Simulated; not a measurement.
# Quasiparticle gap of AgBr (Bromargyrite), part 2 of 2

Aim: the quasiparticle gap of AgBr (Bromargyrite), starting from PBE.

PBE, then G0W0 on it, plane waves, PAW. Known limits of the many-body steps: finite bands, screening cutoff and k mesh; no spin-orbit coupling in G0W0; d shells not analysed.

So far. Step 2 (Bands along the symmetry lines): Over mesh and path the gap is 0.676 eV, from k = (0.500, 0.500, 0.500) to k = Γ. The least direct gap found is 2.546 eV, at k = Γ. Step 3 (The quasiparticle correction): Over 6 of 8 irreducible mesh points the G0W0 gap is 1.726 eV, from k = (0.000, 0.000, -0.500) to k = Γ. The PBE gap of this run on the mesh is 0.670 eV. The two states that bound the G0W0 gap lie that far apart at the start, so the correction of the gap is 1.726 − 0.670 = +1.056 eV.

In doubt: one-shot GW on d or f shells is unsure (step 3), so the values of those runs are not to be relied on; masses and optical values from hybrid runs of this build are listed as unsure (in some of the runs), which bears on the screening that GW takes from such a start.

## Step 4: Spin-orbit coupling in PBE

This run has two-component orbitals with spin-orbit coupling.

This step: DFT, PBE with spin-orbit coupling, plane waves, PAW; PAW set soft_1.

File input.yaml:

```yaml
crystal:
  lattice:
    - [0.0, 2.88725, 2.88725]
    - [2.88725, 0.0, 2.88725]
    - [2.88725, 2.88725, 0.0]
  atoms:
    - { symbol: Ag, position: [0.0, 0.0, 0.0] }
    - { symbol: Br, position: [0.5, 0.5, 0.5] }
kpoints:
  mp_grid: { grid: [8, 8, 8] }
  band_path:
    path:
      - [0.0, 0.0, 0.0]
      - [0.5, 0.0, 0.5]
      - [0.625, 0.25, 0.625]
      - [0.375, 0.375, 0.75]
      - [0.5, 0.5, 0.5]
      - [0.5, 0.25, 0.75]
    npoints: 1
hamiltonian:
  xc: pbe
  pseudopotentials: { kind: paw_fr, paw: { folder: soft_1 } }
scf:
  occupations: { method: fermi_dirac, width: 0.02 }
  n_extra_bands: 8
magnetization:
  noncollinear: true
  spin_orbit: true
output:
  eigenvalues: true
```

On the command line:

```
$ dft run input.yaml --threads 3 --pin off --max-ram 92160MiB --backend cuda --events-out ev --progress --plain --runs-dir out --devices 1 --max-vram 13GiB
```

Numbers of over 12 decimals in the logs are rounded to 6 here.

The program printed:

```text
[...]
GPUs: using 1 of 1 available (devices: 1).
[...]
non-collinear run that drives no moment, with spin-orbit: no starting moment large enough to seed its density (crystal.atoms[].spin), no starting occupations that ask for one, no magnetisation constraint and no magnetic field, so the semilocal B_xc is pinned to zero
[...]
GPU FFT provider: cuFFT
GPU libraries: cuBLAS 13.8.2, cuFFT 12.4.0, cuSOLVER 12.3.4
Crystal: 2 atoms, lattice volume = 48.137 Å³
Basis set: ecut = 420 eV, 941 PW (Γ)
Bands: 34, of which v1, the nominal top of the filled ones, is band 26 counted from 1 (25 counted from 0)
Symmetry: 48 space group operations + 48 with time reversal
[...]
k-points: 29 of 512
Projection manifold: j_resolved (fully-relativistic pseudo-atomic orbitals)
[...]
GPU buffer pool allocated for 27000 grid points (all kernels)
[...]
SCF iter   1: F=—  HF=-10377.512851 eV  |F-HF|=—  |Δ(HF+E_count)|=         —  Δρ=4.33e-2  dr2=1.16e0  dr2_m=0.00e0 (ungated)  ethr=3.10e-3  |M|=0.00e0 ∫|m|=0.00e0 μB  |m|>n=0.0e0 m-floor=0.0e0 τ_xc=0.0e0  β_m=0.30  ⟨swp⟩=9.1  Hψ=2591  notcnv=0
[...]
SCF iter   7: F=-10377.134381 eV  HF=-10377.134381 eV  |F-HF|=3.03e-9  |Δ(HF+E_count)|=   4.71e-8  Δρ=3.47e-6  dr2=5.14e-9  dr2_m=0.00e0 (ungated)  ethr=3.85e-10  |M|=0.00e0 ∫|m|=0.00e0 μB  |m|>n=0.0e0 m-floor=0.0e0 τ_xc=0.0e0  ⟨swp⟩=8.8  Hψ=1887  notcnv=0
SCF 1 converged in 7 iterations: F = -10377.134381 eV  dr2 = 5.14e-9
[...]
SCF converged after 7 iterations
Magnetization: |M| = 0.0000 μB,  M = (+0.0000, +0.0000, +0.0000) μB
Absolute magnetization: 0.0000 μB (∫|m|)
  site 0: m = (+0.0000, +0.0000, +0.0000) μB, |m| = 0.0000 μB  (R = 1.19 Å)
  site 1: m = (+0.0000, +0.0000, +0.0000) μB, |m| = 0.0000 μB  (R = 1.19 Å)
Free energy (F): -10377.134381 eV
[...]
Internal energy: -10377.134381 eV  (E = F + TS)
E sigma→0 (E₀):  -10377.134381 eV
Fermi energy:    8.280048 eV
[...]
--- Band table (eV; the first three rows and the last of 29) ---
  k-point 0: bands = [... 22 lower, 6.1936, 6.1936, 6.1936, 6.1936, 8.5613, 8.5613, 17.7862, 17.7862, ... 4 higher]
  k-point 1: bands = [... 22 lower, 6.3979, 6.3979, 6.5947, 6.5947, 9.3993, 9.3993, 16.4607, 16.4607, ... 4 higher]
  k-point 2: bands = [... 22 lower, 7.0765, 7.0765, 7.2398, 7.2398, 10.7451, 10.7451, 15.0253, 15.0253, ... 4 higher]
  k-point 28: bands = [... 22 lower, 5.8513, 5.8513, 6.4369, 6.4369, 11.6430, 11.6430, 15.0036, 15.0036, ... 4 higher]
```

The job ended after 5.8 s (1 × NVIDIA H100 80GB HBM3 (shared by 6 runs) with 3 threads of AMD EPYC 7R13 (Zen 3), shared host; peak memory 0.96 GiB; 8.4 s of CPU time).

Numbers from this step:

```
gap                  : 0.5905 eV
valence top at       : L
conduction bottom at : Γ
least direct gap     : 2.368 eV
```

Over mesh and listed points the gap is 0.591 eV, from k = (0.500, 0.500, 0.500) to k = Γ. The least direct gap found is 2.368 eV, at k = Γ. PBE+SOC against PBE: 0.591 − 0.676 = −0.085 eV, with the same mesh, set of files (read in its fully relativistic form for the spin-orbit run) and cutoff, and both edges at the same k points. The spin-orbit run sees mesh and listed points alone, so its gap is an upper bound: the coupling can move an edge off these points, and the change over the zone, its sign included where it is small, is not known.

## Step 5: Side by side

Each gap is the least one over the points named; times are wall times on shared hosts, not benchmarks. A G0W0 time includes the run's own self-consistent start. Runs with listed points see these and the mesh alone, so an edge that moves elsewhere is missed. Rows marked * are further runs, not shown as steps, whose inputs differ from the G0W0 step on the same start in the columns given; solver thresholds can differ too. Symmetry makes (0.500, 0.500, 0.500) and (0.000, 0.000, -0.500) one point.

```tsv
level	mesh	files, cutoff	bands summed, screening	points	gap (eV)	valence top	conduction bottom	least direct gap (eV)	time
PBE	8×8×8	soft_1 PAW, 420 eV	-	mesh and path	0.676	(0.500, 0.500, 0.500)	Γ	2.546	7.8 s
PBE+SOC	8×8×8	soft_1 PAW, 420 eV	-	mesh and listed points	0.591	(0.500, 0.500, 0.500)	Γ	2.368	5.8 s
G0W0@PBE*	4×4×4	soft_1 PAW, 420 eV	63, 60 eV	6 of 8 irreducible mesh points	1.544	(0.000, 0.000, -0.500)	Γ	3.472	5.8 s
G0W0@PBE*	4×4×4	soft_1 PAW, 420 eV	156, 120 eV	6 of 8 irreducible mesh points	1.661	(0.000, 0.000, -0.500)	Γ	3.590	6.7 s
G0W0@PBE	4×4×4	soft_1 PAW, 420 eV	322, 200 eV	6 of 8 irreducible mesh points	1.726	(0.000, 0.000, -0.500)	Γ	3.671	9.2 s
G0W0@PBE*	4×4×4	soft_1 PAW, 420 eV	156, 120 eV, plasmon pole	6 of 8 irreducible mesh points	1.671	(0.000, 0.000, -0.500)	Γ	3.710	10 s
```

## Step 6: What came out

| Quantity | Value |
| --- | --- |
| PBE gap over mesh and path | 0.676 eV, from k = (0.500, 0.500, 0.500) to k = Γ |
| G0W0@PBE gap over 6 of 8 irreducible mesh points | 1.726 eV, from k = (0.000, 0.000, -0.500) to k = Γ |
| PBE+SOC gap over mesh and listed points | 0.591 eV |
| GW settings | 4×4×4 mesh, 309 empty bands, screening to 200 eV, PAW set soft_1 files |
| known limits | finite bands, screening cutoff and k mesh; no spin-orbit coupling in G0W0; d shells not analysed |

What this shows: Over 6 of 8 irreducible mesh points the G0W0 gap is 1.726 eV, from k = (0.000, 0.000, -0.500) to k = Γ. The PBE gap of this run on the mesh is 0.670 eV. The two states that bound the G0W0 gap lie that far apart at the start, so the correction of the gap is 1.726 − 0.670 = +1.056 eV. The valence state moves by 6.973 − 7.895 = −0.922 eV and the conduction state by 8.698 − 8.566 = +0.132 eV, on the run's own scale; with 63 bands the edge states move by −0.430 and +0.443 eV, so the split between the edges depends on the bands and cutoff. Both edges that PBE shows over mesh and path lie at k points where levels were corrected. Levels at other points were not corrected, so a lower G0W0 gap elsewhere in the zone is not ruled out. From 63 bands and 60 eV to 322 bands and 200 eV the gap moves by 1.726 − 1.544 = +0.182 eV (rung by rung 1.544, 1.661, 1.726 eV); bands and screening cutoff rise together, so their parts are not told apart. A line in one over the bands through the two highest rungs gives 1.726 + (1.726 − 1.661) × 156 / (322 − 156) = 1.787 eV, and through the pair below 1.661 + (1.661 − 1.544) × 63 / (156 − 63) = 1.740 eV. The two differ by 0.047 eV, not under the 0.030 eV asked, so the law does not hold well over these rungs and the limit is not known. With the plasmon pole model in place of the contour deformation model and all else as in the G0W0@PBE row with 156 bands, the gap differs by 1.671 − 1.661 = +0.010 eV. G0W0 on other starts in this series, not shown as steps and not all at these settings: 2.370 eV on HSE06 (4×4×4, soft_1 PAW, 156 bands, 120 eV) and 2.588 eV on PBE0 (4×4×4, soft_1 PAW, 156 bands, 120 eV). PBE+SOC against PBE: 0.591 − 0.676 = −0.085 eV, with the same mesh, set of files (read in its fully relativistic form for the spin-orbit run) and cutoff, and both edges at the same k points. The spin-orbit run sees mesh and listed points alone, so its gap is an upper bound: the coupling can move an edge off these points, and the change over the zone, its sign included where it is small, is not known. What spin-orbit coupling does to the G0W0 levels was not computed, so no sum with the G0W0 gap is formed. The G0W0 runs are scalar-relativistic. One-shot GW is known to converge slowly in bands for compounds with shallow d shells. The cell holds Ag; the filling of the d shell and its place against the gap were not analysed here. No pair of G0W0 runs that differ in the mesh alone is shown (4×4×4 is a supercell whose nearest images lie 16 Å apart), so the error from the mesh is not known here. G0W0@PBE runs of this series with other atomic data on the same mesh, not shown as steps, give 1.687 eV (hard PAW, 680 eV, 161 bands, screening to 120 eV; the table's row with the same empty bands and screening cutoff has 1.661 eV); where bands and cutoffs differ too, the part of the files is not isolated.

[Paths, hosts, dates, memory and timing lines, banners, echoed tables and standing remarks are left out of the program output.]

[Logs are printed without paths, hosts, clocks, repeated set-up lines and the standing remarks that a program may print on its own settings, such as how far it seeks lower states.]

[Runs of the session that timed out or met a known fault of the program may be left out.]

[Cells called generated may have been cut or substituted from an entry of the Crystallography Open Database or the Materials Project.]

[Hosts, paths, dates, database ids (printed as entryN), source tags and the programs' standing remarks are cut or masked in the printed files.]

[Where an RPA ε∞ is given, it is that of the G0W0 mesh and is not shown converged in it. Names of k-points follow the symmetry that the program found, which can be lower than the space group named. Band edges on a path are those of the sampled points; other points can move an edge, and change direct to indirect where valleys lie close.]

[Hybrid gaps are those of their k-mesh and are not shown converged in it.]
